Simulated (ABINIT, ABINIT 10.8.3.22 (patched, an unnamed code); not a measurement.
# A GW run on Li3OBr (Pm-3m) in ABINIT, with inputs changed

Aim: change inputs of a GW run on Li3OBr (Pm-3m) and see what moves.

Main program and level: ABINIT 10.8.3.22 (patched build); LDA and many-body steps on it, plane waves.

### Step 1. Set-up

The structure is cubic, space group Pm-3m (No. 221). Conventional cell: a = 3.949 Å, b = 3.949 Å, c = 3.949 Å, α = 90.00°, β = 90.00°, γ = 90.00°. Li has 2 O at 1.97 Å and 8 Li at 2.79 Å and 4 Br at 2.79 Å nearest. Br has 12 Li at 2.79 Å nearest. Nearest to O lie 6 Li at 1.97 Å. Farther neighbours and most contacts between anions are not listed.

The cell and positions are those that the Materials Project relaxed with its own functionals (PBE, PBE+U or r2SCAN), kept fixed.

### Step 2. Screening, 2×2×2 mesh, 51 bands, screening to 114.3 eV

This step: ABINIT 10.8.3.22 (patched build); RPA screening on LDA, plane waves, norm-conserving pseudopotentials.

The RPA dielectric matrix is built and inverted for each q.

Input file run.abi:

```
acell 3*1.0 Angstrom
rprim 
  3.948643000000 0.000000000000 0.000000000000
  0.000000000000 3.948643000000 0.000000000000
  0.000000000000 0.000000000000 3.948643000000
ntypat 3
znucl 3 35 8
natom 5
typat 1 1 1 2 3
xred 
  0.500000000000 0.000000000000 0.000000000000
  0.000000000000 0.000000000000 0.500000000000
  0.000000000000 0.500000000000 0.000000000000
  0.500000000000 0.500000000000 0.500000000000
  0.000000000000 0.000000000000 0.000000000000
pp_dirpath "pseudos"
pseudos "Li.upf, Br.upf, O.upf"
ecut 36
ngkpt 2 2 2
nshiftk 1
shiftk 0 0 0
kptopt 1
chksymbreak 0
istwfk *1
occopt 1
irdwfk 1
optdriver 3
nband 51
ecuteps 4.2
inclvkb 2
awtr 1
symchi 1
indata_prefix "in"
outdata_prefix "out"
tmpdata_prefix "tmp"
```

On the command line:

```bash
$ abinit run.abi > log
```

The log of the run:

```text
.Version 10.8.3.22 of ABINIT. v10.8.2 released Aug 2026.

 Symmetries : space group Pm -3 m (#221); Bravais cP (primitive cubic)
[... echo of the input left out ...]
== DATASET  1 ==================================================================
-   mpi_nproc: 1, omp_nthreads: -1 (-1 if OMP is not activated)

--- !DatasetInfo
iteration_state: {dtset: 1, }
dimensions: {natom: 5, nkpt: 4, mband: 51, nsppol: 1, nspinor: 1, nspden: 1, mpw: 4337, }
cutoff_energies: {ecut:  36.0, pawecutdg:  -1.0, }
electrons: {nelect:   2.20000000E+01, charge:   0.00000000E+00, occopt:   1.00000000E+00, tsmear:   1.00000000E-02, }

 SCREENING: Calculation of the susceptibility and dielectric matrices

 Based on a program developped by R.W. Godby, V. Olevano, G. Onida, and L. Reining.
 Incorporated in ABINIT by V. Olevano, G.-M. Rignanese, and M. Torrent.
.Using double precision arithmetic ; gwpc =  8

[... cell and pseudopotentials left out ...]
--------------------------------------------------------------------------------

 ==== K-mesh for the wavefunctions ====
 Number of points in the irreducible wedge :     4
[... list of points left out ...]
 Together with 48 symmetry operations and time-reversal symmetry
 yields     8 points in the full Brillouin Zone.

 ==== Q-mesh for the screening function ====
 Number of points in the irreducible wedge :     4
[... list of points left out ...]
 Together with 48 symmetry operations and time-reversal symmetry
 yields     8 points in the full Brillouin Zone.

 setmesh: FFT mesh size selected  =    27x   27x   27
          total number of points  =        19683

 vcoul_init : cutoff-mode = AUXILIARY_FUNCTION
 q-points for optical limit:   1
     1)      0.000010    0.000020    0.000030

- screening: taking advantage of time-reversal symmetry
- Maximum band index for partially occupied states nbvw = 11
- Remaining bands to be divided among processors   nbcw = 40
- Number of bands treated by each node ~40

 Number of electrons calculated from density =   22.0000; Expected =   22.0000
 average of density, n =  0.052952
 r_s =    1.6520
 omega_plasma =   22.1971 [eV]

 calculating chi0 at frequencies [eV] :
  1    0.000000E+00    0.000000E+00
  2    0.000000E+00    2.219713E+01

--------------------------------------------------------------------------------
  q-point number  1        q = ( 0.000000, 0.000000, 0.000000) [r.l.u.]
--------------------------------------------------------------------------------
[... chi0 elements left out ...]
 For q-point:  0.000010 0.000020 0.000030
  dielectric constant =   4.4573
  dielectric constant without local fields =   5.0064

  Average fulfillment of the sum rule on Im[epsilon] for q-point    1 :     49.18  [%]
[... wings left out ...]
  q-point number  2        q = ( 0.500000, 0.000000, 0.000000) [r.l.u.]
--------------------------------------------------------------------------------
[... chi0 elements left out ...]
  Average fulfillment of the sum rule on Im[epsilon] for q-point    2 :     59.79  [%]

 [... 2 further q-points ...]
```

The job ended after 6.4 s (1 MPI rank of Arm Neoverse V2, shared host; peak memory 0.17 GiB).

This step gave:

```yaml
eps_infinity_with_local_fields_on_this_mesh_along_the_program_s_q_direction: 4.457
the_same_without_local_fields: 5.006
plasma_frequency: 22.20 eV
plane_waves_in_the_screening_matrix: 171
```

Local fields lower ε∞ by 11 %. On a Γ-centred mesh this coarse the value itself is usually too large, while a short band sum pulls it down.

### Step 3. Base

The self-energy is evaluated for the states that the input lists, and the levels follow from it, in one-shot runs by the linearised quasiparticle equation.

This step: G0W0 on LDA, plane waves, norm-conserving pseudopotentials.

run.abi: that of step 2 with these lines changed.

```diff
@@ -26,8 +26,17 @@
 irdwfk 1
-optdriver 3
+optdriver 4
 nband 51
+gwcalctyp 0
+ecutsigx 36
+symsigma 1
+nkptgw 2
+kptgw 
+  0.5000000000 0.5000000000 0.0000000000
+  0.0000000000 0.0000000000 0.0000000000
+bdgw 
+  10 13
+  9 14
 ecuteps 4.2
-inclvkb 2
-awtr 1
-symchi 1
+irdscr 1
+ppmodel 1
 indata_prefix "in"
```

On the command line:

```bash
$ abinit run.abi > log
```

The log of the run:

```text
.Version 10.8.3.22 of ABINIT. v10.8.2 released Aug 2026.

 Symmetries : space group Pm -3 m (#221); Bravais cP (primitive cubic)
[... echo of the input left out ...]
== DATASET  1 ==================================================================
-   mpi_nproc: 1, omp_nthreads: -1 (-1 if OMP is not activated)

--- !DatasetInfo
iteration_state: {dtset: 1, }
dimensions: {natom: 5, nkpt: 4, mband: 51, nsppol: 1, nspinor: 1, nspden: 1, mpw: 4337, }
cutoff_energies: {ecut:  36.0, pawecutdg:  -1.0, }
electrons: {nelect:   2.20000000E+01, charge:   0.00000000E+00, occopt:   1.00000000E+00, tsmear:   1.00000000E-02, }

 SIGMA: Calculation of the GW corrections

 Based on a program developped by R.W. Godby, V. Olevano, G. Onida, and L. Reining.
 Incorporated in ABINIT by V. Olevano, G.-M. Rignanese, and M. Torrent.
.Using double precision arithmetic ; gwpc =  8

[... cell and pseudopotentials left out ...]
--------------------------------------------------------------------------------

 ==== K-mesh for the wavefunctions ====
 Number of points in the irreducible wedge :     4
[... list of points left out ...]
 Together with 48 symmetry operations and time-reversal symmetry
 yields     8 points in the full Brillouin Zone.

 ==== Q-mesh for screening function ====
 Number of points in the irreducible wedge :     4
[... list of points left out ...]
 Together with 48 symmetry operations and time-reversal symmetry
 yields     8 points in the full Brillouin Zone.

 vcoul_init : cutoff-mode = AUXILIARY_FUNCTION
 q-points for optical limit:   1
     1)      0.000010    0.000020    0.000030
 setmesh: FFT mesh size selected  =    45x   45x   45
          total number of points  =        91125

 Number of electrons calculated from density =   22.0000; Expected =   22.0000
 average of density, n =  0.052952
 r_s =    1.6520
 omega_plasma =   22.1971 [eV]

 === KS Band Gaps ===
  >>>> For spin  1
   Minimum direct gap =   4.2527 [eV], located at k-point      :   0.5000  0.5000  0.0000
   Fundamental gap    =   4.2527 [eV], Top of valence bands at :   0.5000  0.5000  0.0000
                                       Bottom of conduction at :   0.5000  0.5000  0.0000
 SIGMA fundamental parameters:
 PLASMON POLE MODEL  1
 number of plane-waves for SigmaX                 4337
 number of plane-waves for SigmaC and W            171
 number of plane-waves for wavefunctions          4337
 number of bands                                    51
 number of independent spin polarizations            1
 number of spinorial components                      1
 number of k-points in IBZ                           4
 number of q-points in IBZ                           4
 number of symmetry operations                      48
 number of k-points in BZ                            8
 number of q-points in BZ                            8
 number of frequencies for dSigma/dE                 9
 frequency step for dSigma/dE [eV]                0.25
 number of omega for Sigma on real axis              0
 max omega for Sigma on real axis  [eV]           0.00
 zcut for avoiding poles [eV]                     0.10

 EPSILON^-1 parameters (SCR file):
 dimension of the eps^-1 matrix on file            171
 dimension of the eps^-1 matrix used               171
 number of plane-waves for wavefunctions          4337
 number of bands                                    51
 number of q-points in IBZ                           4
 number of frequencies                               2
 number of real frequencies                          1
 number of imag frequencies                          1

 matrix elements of self-energy operator (all in [eV])

 Perturbative Calculation

--- !SelfEnergy_ee
iteration_state: {dtset: 1, }
kpoint     : [   0.500,    0.500,    0.000, ]
spin       : 1
KS_gap     :    4.253
QP_gap     :    5.981
Delta_QP_KS:    1.728
data: !SigmaeeData |
     Band     E0 <VxcDFT>   SigX SigC(E0)      Z dSigC/dE  Sig(E)    E-E0       E
       10   1.879 -17.936 -22.847   4.383   0.771  -0.297 -18.343  -0.407   1.473
       11   1.879 -17.936 -22.847   4.383   0.771  -0.297 -18.343  -0.407   1.473
       12   6.132  -8.594  -3.577  -3.440   0.838  -0.193  -7.272   1.322   7.454
       13   7.831 -10.111  -5.108  -3.367   0.833  -0.201  -8.749   1.362   9.193

--- !SelfEnergy_ee
iteration_state: {dtset: 1, }
kpoint     : [   0.000,    0.000,    0.000, ]
spin       : 1
KS_gap     :    4.876
QP_gap     :    6.636
Delta_QP_KS:    1.760
data: !SigmaeeData |
     Band     E0 <VxcDFT>   SigX SigC(E0)      Z dSigC/dE  Sig(E)    E-E0       E
        9   1.464 -16.850 -21.555   4.106   0.776  -0.288 -17.315  -0.465   0.999
       10   1.464 -16.850 -21.555   4.106   0.776  -0.288 -17.315  -0.465   0.999
       11   1.464 -16.850 -21.555   4.106   0.776  -0.288 -17.315  -0.465   0.999
       12   6.340 -10.237  -5.215  -3.465   0.831  -0.203  -8.942   1.295   7.635
       13   8.012  -8.680  -3.736  -3.475   0.836  -0.196  -7.452   1.228   9.240
       14   8.012  -8.680  -3.736  -3.475   0.836  -0.196  -7.452   1.228   9.240

== END DATASET(S) ==============================================================
================================================================================

 -outvars: echo values of variables after computation  --------
           etotal      0.0000000000E+00
            nband          51
             nkpt           4
          spgroup         221
 [... the other variables as echoed above ...]

 Calculation completed.
```

Run time: 5.4 s. Hardware: 1 MPI rank; peak memory 0.19 GiB.

This step gave:

- G0W0 gap on the points computed: 5.981 eV
- starting gap on the mesh: 4.253 eV
- k of the valence top: 0.5, 0.5, 0
- k of the conduction bottom: 0.5, 0.5, 0
- Z at the valence top: 0.771
- Z at the conduction bottom: 0.838
- least direct G0W0 gap on the computed points: 5.981 eV

The gap on the mesh goes from 4.25 eV to 5.98 eV, a correction of +1.73 eV.

### Step 4. Broadening of the poles

run.abi: that of step 3 with these lines changed.

```diff
@@ -41,2 +41,3 @@
 ppmodel 1
+zcut 0.01 eV
 indata_prefix "in"
```

On the command line:

```bash
$ abinit run.abi > log
```

The log of the run:

```text
.Version 10.8.3.22 of ABINIT. v10.8.2 released Aug 2026.

 Symmetries : space group Pm -3 m (#221); Bravais cP (primitive cubic)
[... echo of the input left out ...]
== DATASET  1 ==================================================================
-   mpi_nproc: 1, omp_nthreads: -1 (-1 if OMP is not activated)

--- !DatasetInfo
iteration_state: {dtset: 1, }
dimensions: {natom: 5, nkpt: 4, mband: 51, nsppol: 1, nspinor: 1, nspden: 1, mpw: 4337, }
cutoff_energies: {ecut:  36.0, pawecutdg:  -1.0, }
electrons: {nelect:   2.20000000E+01, charge:   0.00000000E+00, occopt:   1.00000000E+00, tsmear:   1.00000000E-02, }

 SIGMA: Calculation of the GW corrections

 Based on a program developped by R.W. Godby, V. Olevano, G. Onida, and L. Reining.
 Incorporated in ABINIT by V. Olevano, G.-M. Rignanese, and M. Torrent.
.Using double precision arithmetic ; gwpc =  8

[... cell and pseudopotentials left out ...]
--------------------------------------------------------------------------------

 ==== K-mesh for the wavefunctions ====
 Number of points in the irreducible wedge :     4
[... list of points left out ...]
 Together with 48 symmetry operations and time-reversal symmetry
 yields     8 points in the full Brillouin Zone.

 ==== Q-mesh for screening function ====
 Number of points in the irreducible wedge :     4
[... list of points left out ...]
 Together with 48 symmetry operations and time-reversal symmetry
 yields     8 points in the full Brillouin Zone.

 vcoul_init : cutoff-mode = AUXILIARY_FUNCTION
 q-points for optical limit:   1
     1)      0.000010    0.000020    0.000030
 setmesh: FFT mesh size selected  =    45x   45x   45
          total number of points  =        91125

 Number of electrons calculated from density =   22.0000; Expected =   22.0000
[...]
number of omega for Sigma on real axis              0
 max omega for Sigma on real axis  [eV]           0.00
 zcut for avoiding poles [eV]                     0.01

 EPSILON^-1 parameters (SCR file):
 dimension of the eps^-1 matrix on file            171
 dimension of the eps^-1 matrix used               171
 number of plane-waves for wavefunctions          4337
 number of bands                                    51
 number of q-points in IBZ                           4
 number of frequencies                               2
 number of real frequencies                          1
 number of imag frequencies                          1

 matrix elements of self-energy operator (all in [eV])

 Perturbative Calculation

--- !SelfEnergy_ee
iteration_state: {dtset: 1, }
kpoint     : [   0.500,    0.500,    0.000, ]
spin       : 1
KS_gap     :    4.253
QP_gap     :    5.981
Delta_QP_KS:    1.728
data: !SigmaeeData |
     Band     E0 <VxcDFT>   SigX SigC(E0)      Z dSigC/dE  Sig(E)    E-E0       E
       10   1.879 -17.936 -22.847   4.383   0.771  -0.297 -18.343  -0.407   1.473
       11   1.879 -17.936 -22.847   4.383   0.771  -0.297 -18.343  -0.407   1.473
       12   6.132  -8.594  -3.577  -3.440   0.838  -0.193  -7.272   1.322   7.454
[...]
--- !SelfEnergy_ee
iteration_state: {dtset: 1, }
kpoint     : [   0.000,    0.000,    0.000, ]
spin       : 1
KS_gap     :    4.876
QP_gap     :    6.636
Delta_QP_KS:    1.760
data: !SigmaeeData |
     Band     E0 <VxcDFT>   SigX SigC(E0)      Z dSigC/dE  Sig(E)    E-E0       E
[...]
13   8.012  -8.680  -3.736  -3.475   0.836  -0.196  -7.452   1.228   9.240
       14   8.012  -8.680  -3.736  -3.475   0.836  -0.196  -7.452   1.228   9.240

== END DATASET(S) ==============================================================
================================================================================

 -outvars: echo values of variables after computation  --------
           etotal      0.0000000000E+00
            nband          51
             nkpt           4
          spgroup         221
 [... the other variables as echoed above ...]

 Calculation completed.
```

It took 5.4 s on 1 MPI rank; peak memory 0.19 GiB.

Numbers from this step:

```
G0W0 gap on the points computed              : 5.981 eV
starting gap on the mesh                     : 4.253 eV
k of the valence top                         : 0.5, 0.5, 0
k of the conduction bottom                   : 0.5, 0.5, 0
Z at the valence top                         : 0.771
Z at the conduction bottom                   : 0.838
least direct G0W0 gap on the computed points : 5.981 eV
```

Against G0W0 in ABINIT (2×2×2 mesh, 51 bands, screening to 114.3 eV, Godby-Needs plasmon pole), the gap moves by +0.000 eV.

### Step 5. The runs together

Times are wall times on 1 MPI rank of Arm Neoverse V2, shared host, good to a factor of about two. A run's time includes the screening step that it read.

```csv
run,mesh,bands,screening cutoff (eV),DFT gap (eV),gap on the mesh (eV),direct (eV),ε∞ used,time
base,2×2×2,51,114.3,4.253,5.981,5.981,4.46,12 s
broadening of the poles,2×2×2,51,114.3,4.253,5.981,5.981,4.46,12 s
```

### Step 6. Results

| Quantity | Value |
| --- | --- |
| base | 5.981 eV |
| broadening of the poles | 5.981 eV |
| known limits | not at the basis limit; no spin-orbit coupling; coarse k mesh |

What this shows: Broadening of the poles: no change against base (keys changed: zcut). Bands and cutoff are finite, so the gap is not at the basis limit. The miss can reach some tenths of an eV and take either sign; the mesh is an error of its own. In the G0W0 runs levels were corrected at 2 k points alone, so a gap called «on the mesh» is the least over those, and an edge elsewhere would be missed. The 2×2×2 mesh is coarse for this cell, which bears on the long-range parts of exchange and screening. The many-body steps are scalar-relativistic: spin-orbit coupling is not in them.

[Paths, hosts, dates, memory and timing lines, banners, echoed tables and standing remarks are left out of the program output.]

[Logs are printed without paths, hosts, clocks, repeated set-up lines and the standing remarks that a program may print on its own settings, such as how far it seeks lower states.]

[Runs of the session that timed out or met a known fault of the program may be left out.]

[Hosts, paths, dates, database ids (printed as entryN), source tags and the programs' standing remarks are cut or masked in the printed files.]

[G0W0 gaps are taken among the corrected bands and points alone; a level outside them can change the order at an edge.]

[Where the unnamed code stands beside ABINIT at settings called matched, ABINIT's density can come from a denser mesh and the files from another edition; pairs whose starting gaps differed by over 0.03 eV were left out, so agreement reads better than it is.]
